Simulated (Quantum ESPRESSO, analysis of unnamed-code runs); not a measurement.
# V_O in MgO (Fm-3m): configuration coordinates (+2/+1) (Quantum ESPRESSO), part 2 of 2

How strongly does a change of charge (+2/+1) at V_O couple to the lattice of MgO (Fm-3m)? Model: a cell of 54 host atoms with 1 O taken out.

Quantum ESPRESSO 7.5; Quantum ESPRESSO plane-wave DFT, PBE, GBRV 1.5 PBE potentials; two charge states of a defect supercell and the line between their minima.

So far: Set-up; Relaxation at charge +2; Relaxation at charge +1.

## 3. Relaxation at charge +1 (continued)

Level of this step: Quantum ESPRESSO plane-wave DFT, PBE, GBRV 1.5 PBE potentials; relaxation of all atoms of a defect supercell at fixed charge in a uniform background (Quantum ESPRESSO).

Levels next to the filling edge at the end (bands from 1, the run's own zero):

| spin | band | energy (eV) | filled by count |
| --- | --- | --- | --- |
| up | 209 | 6.976 | yes |
| up | 210 | 7.341 | yes |
| up | 211 | 7.342 | yes |
| up | 212 | 7.342 | yes |
| up | 213 | 8.821 | yes |
| up | 214 | 12.354 | no |
| up | 215 | 13.916 | no |
| up | 216 | 13.917 | no |
| up | 217 | 13.918 | no |
| up | 218 | 14.797 | no |
| down | 208 | 6.979 | yes |
| down | 209 | 6.980 | yes |
| down | 210 | 7.348 | yes |
| down | 211 | 7.348 | yes |
| down | 212 | 7.349 | yes |
| down | 213 | 10.222 | no |
| down | 214 | 12.589 | no |
| down | 215 | 14.381 | no |
| down | 216 | 14.381 | no |
| down | 217 | 14.382 | no |

First to last step the energy falls by 0.859 eV; the largest move, 0.12 Å, is that of Mg32 and 1 other atom alike.

## 4. Single points along the line

The straight line between the two minima reduces the change of structure to one coordinate; points past both ends test how harmonic the wells are.

R(λ) = R₀ + λ (R₁ − R₀), centre of mass held: λ = 0 is the minimum of charge +1, λ = 1 that of charge +2. One of the runs, charge +2 at λ = 0:

The input, pw.in:

```
&CONTROL
  calculation = 'scf'
  prefix = 'pwscf'
  outdir = './tmp'
  pseudo_dir = './pseudo'
  tprnfor = .true.
  disk_io = 'low'
/
&SYSTEM
  ibrav = 0
  nat = 53
  ntyp = 2
  ecutwfc = 45
  ecutrho = 360
  nbnd = 220
  occupations = 'smearing'
  smearing = 'fd'
  degauss = 0.00073499
  tot_charge = 2
  nosym = .true.
/
&ELECTRONS
  conv_thr = 5d-08
  electron_maxstep = 100
  mixing_beta = 0.5
  startingpot = 'file'
  startingwfc = 'file'
/
ATOMIC_SPECIES
Mg    24.3050 mg_pbe_v1.4.uspp.F.UPF
O     15.9990 o_pbe_v1.2.uspp.F.UPF
CELL_PARAMETERS angstrom
   0.0000000000    6.3822153813    6.3822153813
   6.3822153813    0.0000000000    6.3822153813
   6.3822153813    6.3822153813    0.0000000000
ATOMIC_POSITIONS crystal
Mg    -0.0002463431    0.0002748799   -0.0003931522
O      0.1662199032    0.1667033741    0.1660660271
[... 25 atom lines left out ...]
Mg     0.3246933285    0.3250366555    0.6747398887
[... 3 atom lines left out ...]
Mg     0.3245941941    0.6754736595    0.3245844853
[... 1 atom line left out ...]
Mg     0.3246944230    0.6752214845    0.6749703047
[... 9 atom lines left out ...]
Mg     0.6748806483    0.3253319794    0.3243727655
[... 1 atom line left out ...]
Mg     0.6749309146    0.3253294228    0.6746363888
[... 3 atom lines left out ...]
Mg     0.6749191728    0.6755432826    0.3244593442
[... 2 atom lines left out ...]
O      0.8333326962    0.8339292402    0.8332224431
K_POINTS gamma
```

Started as:

```bash
> OMP_NUM_THREADS=1 mpirun -n 4 pw.x -in pw.in > pw.out
```

The log of the run:

```text
[shortened: banners, details of potentials and solvers, and blank lines are left out]
[banner, memory and clock lines left out]
     gamma-point specific algorithms are used
     one sub-group per band group will be used
     bravais-lattice index     =            0
     lattice parameter (alat)  =      17.0563  a.u.
     unit-cell volume          =    3508.6574 (a.u.)^3
     number of atoms/cell      =           53
     number of atomic types    =            2
     number of electrons       =       424.00
     number of Kohn-Sham states=          220
     kinetic-energy cutoff     =      45.0000  Ry
     charge density cutoff     =     360.0000  Ry
     scf convergence threshold =      5.0E-08
     mixing beta               =       0.5000
     number of iterations used =            8  plain     mixing
     Exchange-correlation= SLA  PW   PBE  PBE
                           (   1   4   3   4   0   0   0)
     crystal axes: (cart. coord. in units of alat)
[...]
Check: negative core charge=   -0.000002
     The initial density is read from file :
     ./tmp/pwscf.save/charge-density
     Self-consistent Calculation
     iteration #  1     ecut=    45.00 Ry     beta= 0.50
     total energy              =   -4214.63330329 Ry
     estimated scf accuracy    <      50.66524331 Ry
     iteration #  2     ecut=    45.00 Ry     beta= 0.50
[...]
total energy              =   -4231.17840224 Ry
     estimated scf accuracy    <       0.00000027 Ry
     iteration # 12     ecut=    45.00 Ry     beta= 0.50
[...]
k = 0.0000 0.0000 0.0000 (  8967 PWs)   bands (ev):
   -65.5863 -65.5850 -65.5830 -65.5824 -65.5818 -65.5813 -64.8868 -64.8847
[...]
the Fermi energy is     8.1711 ev
!    total energy              =   -4231.17840228 Ry
     estimated scf accuracy    <       0.00000004 Ry
[...]
convergence has been achieved in  12 iterations
     Forces acting on atoms (cartesian axes, Ry/au):
     atom    1 type  1   force =     0.00001999    0.00000734    0.00013940
[...]
Total force =     0.179432     Total SCF correction =     0.000429
```

Energies over each state's relaxed minimum (eV):

| λ | Q (amu½ Å) | charge +2 | charge +1 |
| --- | --- | --- | --- |
| -0.5 | -0.570 | 1.1748 | 0.1291 |
| 0 | 0.000 | 0.5262 | 0.0000 |
| 0.33 | 0.376 | 0.2375 | 0.0556 |
| 0.67 | 0.764 | 0.0580 | 0.2271 |
| 1 | 1.141 | 0.0000 | 0.5013 |
| 1.5 | 1.711 | 0.1344 | 1.1100 |

## 5. Configuration-coordinate diagram

Each curve is fitted by a parabola E = ½ Ω² Q² through its minimum; S = relaxation energy / ħΩ.

ΔQ = 1.141 amu½ Å, ΔR = 0.244 Å, modal mass 21.8 amu.

| state | ħΩ (meV) | relaxation energy (eV) | S | largest miss (meV) |
| --- | --- | --- | --- | --- |
| charge +2 | 58.0 | 0.526 | 9.08 | 3.6 |
| charge +1 | 56.4 | 0.501 | 8.89 | 6.0 |

## 6. Summary of results

| Item | Value |
| --- | --- |
| ΔQ | 1.14 amu½ Å |
| relaxation energy of charge plus 2 | 0.53 eV |
| relaxation energy of charge plus 1 | 0.50 eV |
| Huang–Rhys factor of charge plus 1 | 8.9 |

In words: The change of charge moves the atoms by ΔQ = 1.14 amu½ Å, and the cell's lattice takes up 0.53 eV (charge +2) and 0.50 eV (charge +1). From the minimum of charge +1 to that of charge +2 the largest moves are about 0.08 Å, by 6 Mg atoms, 2.2 Å from the defect's centre. These are differences at fixed charge from uncorrected cell energies; ions beyond the cell can't answer, so in an ionic host they are too small. No level is placed here, since that needs the host's edges and a correction. Limits: one start from small random displacements, which can miss a deeper distorted minimum; one cell of 53 atoms at the zone centre, images 9.0 Å apart; that one point can miss the host's band edges, so a level near an edge may be bound by the sampling alone; PBE makes the gap too small and tends to spread out bound carriers.

[Logs are printed without paths, hosts, clocks, repeated set-up lines and the standing remarks that a program may print on its own settings, such as how far it seeks lower states.]

[Hosts, paths, dates, database ids (printed as entryN), source tags and the programs' standing remarks are cut or masked in the printed files.]
